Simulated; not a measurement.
# Optical response of CsPbBr3

What colour and refractive index does CsPbBr3 have at this level of theory?

Main program and level: unnamed code; DFT, r2SCAN, plane-wave PAW, default files, scalar-relativistic, independent-particle optical response without local fields.

## Step 1: Set-up

The structure is cubic, space group Pm-3m (No. 221). Conventional cell: a = 5.870 Å, b = 5.870 Å, c = 5.870 Å, α = 90.00°, β = 90.00°, γ = 90.00°. Pb has 6 Br at 2.94 Å nearest. Nearest to Cs lie 12 Br at 4.15 Å. Nearest to Br lie 2 Pb at 2.94 Å and 4 Cs at 4.15 Å. Farther neighbours and most contacts between anions are not listed.

## Step 2: Ground state and bands

First the ground state: is it a metal or has it a gap?

This step: DFT, r2SCAN, plane-wave PAW, default files, scalar-relativistic, ground state.

input.yaml

```yaml
crystal:
  lattice:
    - [5.87, 0.0, 0.0]
    - [0.0, 5.87, 0.0]
    - [0.0, 0.0, 5.87]
  atoms:
    - { symbol: Pb, position: [0.5, 0.5, 0.5] }
    - { symbol: Cs, position: [0.0, 0.0, 0.0] }
    - { symbol: Br, position: [0.5, 0.5, 0.0] }
    - { symbol: Br, position: [0.5, 0.0, 0.5] }
    - { symbol: Br, position: [0.0, 0.5, 0.5] }
kpoints:
  mp_grid: { grid: [4, 4, 4] }
  band_path:
    path:
      - [[0.0, 0.0, 0.0], [0.0, 0.5, 0.0], [0.5, 0.5, 0.0], [0.0, 0.0, 0.0], [0.5, 0.5, 0.5], [0.0, 0.5, 0.0]]
      - [[0.5, 0.5, 0.0], [0.5, 0.5, 0.5]]
    npoints: 8
scf:
  occupations: { method: fermi_dirac, width: 0.05 }
  n_extra_bands: 9
hamiltonian:
  xc: r2scan
  pseudopotentials: { kind: paw }
output:
  forces: true
  stress: true
  populations: true
  write_bands: true
```

Command:

```bash
$ dft run input.yaml --threads 4 --pin off --max-ram 8192MiB --backend cpu --events-out ev --progress --plain --runs-dir out
```

Numbers of over 12 decimals in the logs are rounded to 6 here.

What it wrote:

```text
scf.n_extra_bands = 9 over 22 filled bands (N_el = 44.0): the run solves 31 bands
Engine: dft, x86_64-unknown-linux-gnu
Pseudopotentials: kind: paw
Pseudopotential: Pb, paw, valence charge 14, recommended cutoff 500 eV (meta_gga), Pb.paw
Pseudopotential: Cs, paw, valence charge 9, recommended cutoff 500 eV (meta_gga), Cs.paw
Pseudopotential: Br, paw, valence charge 7, recommended cutoff 500 eV (meta_gga), Br.paw
Functional definition: r2SCAN
  parameter k0 = 0.174
  parameter k1 = 0.065
  parameter a1 = 4.9479
  exchange = r2scan_x(k0 = k0, k1 = k1, a1 = a1)
  correlation = r2scan_c
Crystal: 5 atoms, lattice volume = 202.262 Å³
Basis set: ecut = 500 eV, 5137 PW (Γ), exchange–correlation on 180×180×180 points (64 copies of the dense FFT grid, shifted against one another)
Bands: 31, of which v1, the nominal top of the filled ones, is band 22 counted from 1 (21 counted from 0)
Symmetry: 48 space group operations
Space group: Pm-3m (ITA 221), of the structure as read, at distance tolerance 5.9e-5 Å
k-points: 10 of 64
Non-local potential: Pb, projectors of the file, l = 0: 2, l = 1: 2, l = 2: 2, l = 3: 2
Non-local potential: Cs, projectors of the file, l = 0: 3, l = 1: 2, l = 2: 2, l = 3: 2
Non-local potential: Br, projectors of the file, l = 0: 2, l = 1: 2, l = 2: 2
PAW form: soft (Blöchl's): semilocal exchange-correlation on the pseudo side does not see the compensation charge
PAW frozen core: Pb, regenerated for the run's functional (the file was generated under x = pbe(κ = 0.804, μ = 0.219515), c = pbe(β = 0.066725))
PAW frozen core: Cs, regenerated for the run's functional (the file was generated under x = pbe(κ = 0.804, μ = 0.219515), c = pbe(β = 0.066725))
PAW frozen core: Br, regenerated for the run's functional (the file was generated under x = pbe(κ = 0.804, μ = 0.219515), c = pbe(β = 0.066725))
PAW one-centre angular grid: Pb, 590 points (default); XC on 160 Gauss nodes
PAW one-centre angular grid: Cs, 302 points (default); XC on 160 Gauss nodes
PAW one-centre angular grid: Br, 302 points (default); XC on 160 Gauss nodes
Initial density: superposition of atomic densities (neutral atoms: chi_scale 0, normalization atom), corrected by the library's trained network
Initial wavefunctions: pseudopotential atomic-orbital guess
Functional: x = r2scan, c = r2scan; τ floored in thin density (d = 2e-4 eV/Å³)
SCF iter   1: F=—  HF=-25992.699709 eV  |F-HF|=—  |Δ(HF+E_count)|=         —  Δρ=3.60e-3  dr2=3.02e-2  dr2_τ=8.88e-3  ethr=1.77e-3  ⟨swp⟩=9.4  Hψ=1910  notcnv=0  defer=2
preconditioner: auto → Resta (q_TF=auto, 2.116 Å⁻¹)  ε∞=2.8  [insulator: Δε(μ)=1.895 eV  Ē_g=9.800 eV  σ=0.050 eV  W_gap=1.00  n_scr=26 (ndim 8)  ℏωp=13.3 eV  f_vac=0.050  D(μ)=0.00/eV (n_scr^D=0)  ε∞_Penn≈2.8]
SCF iter   2: F=—  HF=-25992.715753 eV  |F-HF|=—  |Δ(HF+E_count)|=   1.60e-2  Δρ=1.52e-3  dr2=6.51e-3  dr2_τ=2.28e-4  ethr=6.86e-5  ⟨swp⟩=2.1  Hψ=673  notcnv=0  defer=28
SCF iter   3: F=—  HF=-25992.714895 eV  |F-HF|=—  |Δ(HF+E_count)|=   8.58e-4  Δρ=3.42e-4  dr2=2.19e-4  dr2_τ=2.52e-5  ethr=1.48e-5  ⟨swp⟩=2.4  Hψ=453  notcnv=0  defer=28
SCF iter   4: F=—  HF=-25992.714947 eV  |F-HF|=—  |Δ(HF+E_count)|=   5.22e-5  Δρ=8.77e-5  dr2=1.61e-5  dr2_τ=1.17e-6  ethr=4.98e-7  ⟨swp⟩=2.2  Hψ=512  notcnv=0  defer=28
SCF iter   5: F=—  HF=-25992.714924 eV  |F-HF|=—  |Δ(HF+E_count)|=   2.27e-5  Δρ=1.82e-5  dr2=6.42e-7  dr2_τ=3.83e-8  ethr=3.65e-8  ⟨swp⟩=2.3  Hψ=440  notcnv=0  defer=28
SCF iter   6: F=-25992.714925 eV  HF=-25992.714925 eV  |F-HF|=1.00e-8  |Δ(HF+E_count)|=   6.42e-7  Δρ=3.02e-6  dr2=2.24e-8  dr2_τ=1.41e-9  ethr=2.27e-10  ⟨swp⟩=11.4  Hψ=1826  notcnv=0
SCF 1 converged in 6 iterations: F = -25992.714925 eV  dr2 = 2.24e-8
  greatest PAW one-centre occupation: 0.981 electrons in one spin orbital (limit 2), on the Pb atom at site 0 (counted from 0), in its partial waves of l = 2
NSCF: frozen V_eff on 50 k-points
SCF converged after 6 iterations
Free energy (F): -25992.714925 eV
Harris-Foulkes:  -25992.714925 eV  (|F-HF|=1.00e-8)
Internal energy: -25992.714925 eV  (E = F + TS)
E sigma→0 (E₀):  -25992.714925 eV
Fermi energy:    4.535677 eV
--- Per-component energies (eV) ---
  E_band       = -266.069425
  E_kinetic    = 831.569411
  E_local      = -2661.185039  (includes V_loc(G=0)·N_el)
  E_nonlocal   = 590.031182
  E_hartree    = 978.433049
  E_xc         = -1125.248198
  E_vxc        = -629.315651  (∫ρ·V_xc dr)
  E_paw        = -22334.110476  (= ΣΔE_a)
  E_vpaw       = -389.061163  (= ΣTr[D̂ρ^β])
  E_aug_tail   = 0.000018  (compensation charges beyond the density's cutoff)
  E_vtau       = 35.025715  (kinetic-family band-sum trace: ∫τ·v_τ [+ j·A + Jᵃ·Aᵃ] dr)
  E_ewald      = -2272.745672
  E_core_change = 0.540800  (= ΣΔE_core)
  E_smearing   = -0.000000  (= −TS)
  E_closure    = 0.000000  (closes the sum)
  Σ components = -25992.714925   (vs F -25992.714925, Δ=0.00e0)
--- Forces (eV/Å), atoms counted from 1 ---
  atom   1  Pb     0.00000000     0.00000000     0.00000000
  atom   2  Cs    -0.00000000     0.00000000    -0.00000000
  atom   3  Br     0.00000000    -0.00000000     0.00000000
  atom   4  Br     0.00000000    -0.00000000     0.00000000
  atom   5  Br     0.00000000    -0.00000000    -0.00000000
  max |Σ_I F_I| component: 1.31e-28 eV/Å
--- Stress (GPa, compression-positive) ---
        0.880431       0.000000      -0.000000
       -0.000000       0.880431       0.000000
        0.000000       0.000000       0.880431
  P = ⅓ Tr σ = 0.8804 GPa (8.804 kbar)
--- Band table (eV; the first three rows and the last of 10) ---
  k-point 0: bands = [... 18 lower, 1.2563, 1.3788, 1.3788, 1.3788, 7.0812, 8.0448, 8.0448, 8.8806, ... 5 higher]
  k-point 1: bands = [... 18 lower, 1.1919, 1.3190, 1.3190, 1.4322, 7.6536, 8.3144, 8.4515, 8.5007, ... 5 higher]
  k-point 2: bands = [... 18 lower, 1.1303, 1.2704, 1.2704, 2.0772, 6.5503, 8.5146, 9.0801, 9.0918, ... 5 higher]
  k-point 9: bands = [... 18 lower, 1.7558, 1.7558, 1.7558, 3.6192, 5.5079, 5.5079, 5.5079, 8.6470, ... 5 higher]
--- Löwdin populations: 5 sites ---
  site symbol       q [e]
     0     Pb     13.3976
     1     Cs      8.2275
     2     Br      7.4156
     3     Br      7.4156
     4     Br      7.4156
  spilling = 0.002907 (of n_electrons = 44.000000)
```

Elapsed: 15 s, on 4 threads of Intel Xeon at 2.50GHz (Skylake/Cascade Lake), shared host; peak memory 0.95 GiB.

Reading the cycles: dr2 is the Hartree energy of the density residual (eV), the measure of convergence; HF is the Harris–Foulkes estimate of the energy, which meets the free energy F at convergence.

Numbers from this step:

* free energy: -25992.7149 eV
* Fermi energy: 4.536 eV
* gap by band count: 1.889 eV
* electrons: 44
* symmetry operations: 48
* pressure: 0.8804 GPa
* gap on the k-mesh: 1.889 eV
* volume: 202.3 Å³
* gap on the path: 1.889 eV
* least direct gap on the path: 1.889 eV

There is a gap, 1.89 eV on the path, so no carriers' term is needed. The cell is left with a pressure of 0.9 GPa, as it stands unrelaxed at this level.

Electronic bands along the path, in eV, zero at the Fermi level; v1 is the highest filled band, c1 the lowest empty one:

```csv
point,v4,v3,v2,v1,c1,c2,c3,c4
Γ,-3.28,-3.16,-3.16,-3.16,2.54,3.51,3.51,4.34
halfway,-3.34,-3.22,-3.22,-3.10,3.12,3.78,3.92,3.96
X,-3.40,-3.27,-3.27,-2.46,2.02,3.98,4.54,4.56
halfway,-3.38,-3.29,-3.00,-2.26,1.77,3.26,4.46,4.52
M,-3.50,-3.38,-2.79,-1.67,1.52,1.52,4.34,4.73
halfway,-3.31,-3.27,-3.04,-3.00,3.34,3.43,3.79,4.27
Γ,-3.28,-3.16,-3.16,-3.16,2.54,3.51,3.51,4.34
halfway,-3.05,-3.05,-3.04,-2.96,3.13,3.13,3.17,4.06
R,-2.78,-2.78,-2.78,-0.92,0.97,0.97,0.97,4.11
halfway,-3.11,-3.06,-2.96,-2.11,1.51,2.92,3.01,4.39
X,-3.40,-3.27,-3.27,-2.46,2.02,3.98,4.54,4.56
jump to M,-3.50,-3.38,-2.79,-1.67,1.52,1.52,4.34,4.73
halfway,-3.04,-3.04,-2.79,-1.50,1.25,1.25,2.73,4.56
R,-2.78,-2.78,-2.78,-0.92,0.97,0.97,0.97,4.11
```

## Step 3: Spectrum

The spectrum is a sum over vertical transitions between filled and empty bands at the fixed density, so many empty bands are needed.

This step: DFT, r2SCAN, plane-wave PAW, default files, scalar-relativistic, independent-particle optical response without local fields.

input.yaml, the sections that differ from step 2:

```yaml
kpoints:
  mp_grid: { grid: [4, 4, 4] }
scf:
  occupations: { method: fixed }
output:
  optics:
    e_range: [0, 14]
    de: 0.05
    sigma: 0.1
    nscf_kmesh: { grid: [4, 4, 4] }
    bands: { spectra_wanted_up_to: 14 }
# crystal, hamiltonian: as in step 2
```

What it wrote:

```text
[...]
Crystal: 5 atoms, lattice volume = 202.262 Å³
Basis set: ecut = 500 eV, 5137 PW (Γ), exchange–correlation on 180×180×180 points (64 copies of the dense FFT grid, shifted against one another)
Bands: 27, of which v1, the nominal top of the filled ones, is band 22 counted from 1 (21 counted from 0)
Symmetry: 48 space group operations
[...]
k-points: 10 of 64
[...]
SCF iter   1: F=—  HF=-25992.699492 eV  |F-HF|=—  |Δ(HF+E_count)|=         —  Δρ=3.54e-3  dr2=2.90e-2  dr2_τ=8.76e-3  ethr=1.77e-3  ⟨swp⟩=5.0  Hψ=1169  notcnv=0  defer=19
[...]
SCF iter  10: F=-25992.714925 eV  HF=-25992.714925 eV  |F-HF|=3.64e-12  |Δ(HF+E_count)|=  1.09e-11  Δρ=1.11e-8  dr2=2.13e-13  dr2_τ=6.66e-15  ethr=1.00e-12  ⟨swp⟩=11.9  Hψ=1292  notcnv=0
SCF 1 converged in 10 iterations: F = -25992.714925 eV  dr2 = 2.13e-13
[...]
NSCF: frozen V_eff on 10 k-points
output.optics: what the bands over the 81 summed would add to eps1, eps2 and the energy-loss function is held between a lower and an upper bound (6 Lanczos steps). eps1, eps2 and their loss function (loss_summed_bands) are given on every row as the summed bands alone make them. Along an axis, on a row where the two bounds hold the loss function to about 1 % of the greater of itself and 0.5 % of |1/eps|, its cell (loss_completed) is given, with the completed eps1 and eps2 that it is formed of (a cell that is left empty reads nan in the table and null in the record). The two bounds hold it so along every axis on all 281 rows up to 14.000 eV. [rest of the remark cut]
SCF converged after 10 iterations
Free energy (F): -25992.714925 eV
[...]
Internal energy: -25992.714925 eV  (E = F + TS)
E sigma→0 (E₀):  -25992.714925 eV
Fermi energy:    3.619109 eV
[...]
--- Band table (eV; the first three rows and the last of 10) ---
  k-point 0: bands = [... 18 lower, 1.2563, 1.3788, 1.3788, 1.3788, 7.0811, 8.0448, 8.0448, 8.8807, ... 1 higher]
  k-point 1: bands = [... 18 lower, 1.1919, 1.3190, 1.3190, 1.4321, 7.6536, 8.3143, 8.4514, 8.5007, ... 1 higher]
  k-point 2: bands = [... 18 lower, 1.1303, 1.2703, 1.2703, 2.0771, 6.5502, 8.5146, 9.0800, 9.0919, ... 1 higher]
  k-point 9: bands = [... 18 lower, 1.7558, 1.7558, 1.7558, 3.6191, 5.5078, 5.5078, 5.5078, 8.6470, ... 1 higher]
```

Elapsed: 59 s, on 4 threads; peak memory 1.6 GiB; 3.5 min of CPU time.

Read-outs, printed or worked out from the files:

- electronic dielectric constant ε∞, mean over x, y and z (by symmetry where fewer were run): 4.485
- absorption onset, first axis (α over 10⁴ cm⁻¹, or the direct gap if that lies higher): 1.928 eV
- main peak of Im epsilon, first axis: 4.426 eV
- photocurrent from vertical transitions in a film 500 nm thick on a perfect mirror (two passes), AM1.5G, no front reflection, all carriers collected: 15.98 mA/cm²
- least direct gap on the mesh: 1.889 eV
- bands summed: 81
- spectra valid up to: 22.54 eV
- program's estimate of the k-sum error in Im epsilon: 0.21 %
- electrons in the f-sum: 38.39

The Im ε, any direction has structure finer than the step of the table below, so its rows give means over 0.5 eV, whole bins alone (the curve runs from 0 to 14 eV). Peaks (eV: height): 4.45: 4.66, 7.80: 4.23, 10.60: 3.59.

Im ε, any direction against photon energy; means over each step:

photon energy (eV), Im ε, any direction and a bar:
```
      1.5       0.00 
      2.0       0.39 ###
      2.5       1.17 ########
      3.0       2.45 #################
      3.5       3.62 #########################
      4.0       3.94 ###########################
      4.5       4.30 ##############################
      5.0       3.78 ##########################
      5.5       2.46 #################
      6.0       2.21 ###############
      6.5       1.96 ##############
      7.0       2.31 ################
      7.5       2.87 ####################
      8.0       3.67 ##########################
      8.5       2.44 #################
      9.0       2.00 ##############
      9.5       1.64 ###########
     10.0       2.05 ##############
     10.5       3.14 ######################
     11.0       2.43 #################
     11.5       1.92 #############
     12.0       1.94 ##############
     12.5       1.50 ##########
     13.0       1.48 ##########
     13.5       1.80 #############
```

Re ε, any direction against photon energy:

photon energy (eV), Re ε, any direction and a bar:
```
      0.0       4.49 ####################
      0.5       4.53 #####################
      1.0       4.66 #####################
      1.5       4.97 #######################
      2.0       5.74 ###########################
      2.5       5.97 ############################
      3.0       6.40 ##############################
      3.5       4.92 #######################
      4.0       4.32 ###################
      4.5       2.75 ############
      5.0       1.68 ######
      5.5       1.57 ######
      6.0       2.09 ########
      6.5       1.91 #######
      7.0       2.75 ############
      7.5       2.89 ############
      8.0       0.94 ##
      8.5       0.71 #
      9.0       0.84 ##
      9.5       1.63 ######
     10.0       1.75 ######
     10.5       1.83 #######
     11.0       0.47 
     11.5       0.58 #
     12.0       0.48 
     12.5       0.68 #
     13.0       1.05 ###
     13.5       1.37 #####
     14.0       0.90 ##
```

(Part 1 of 2 ends here.)

[Logs are printed without paths, hosts, clocks, repeated set-up lines and the standing remarks that a program may print on its own settings, such as how far it seeks lower states.]

[Hosts, paths, dates, database ids (printed as entryN), source tags and the programs' standing remarks are cut or masked in the printed files.]
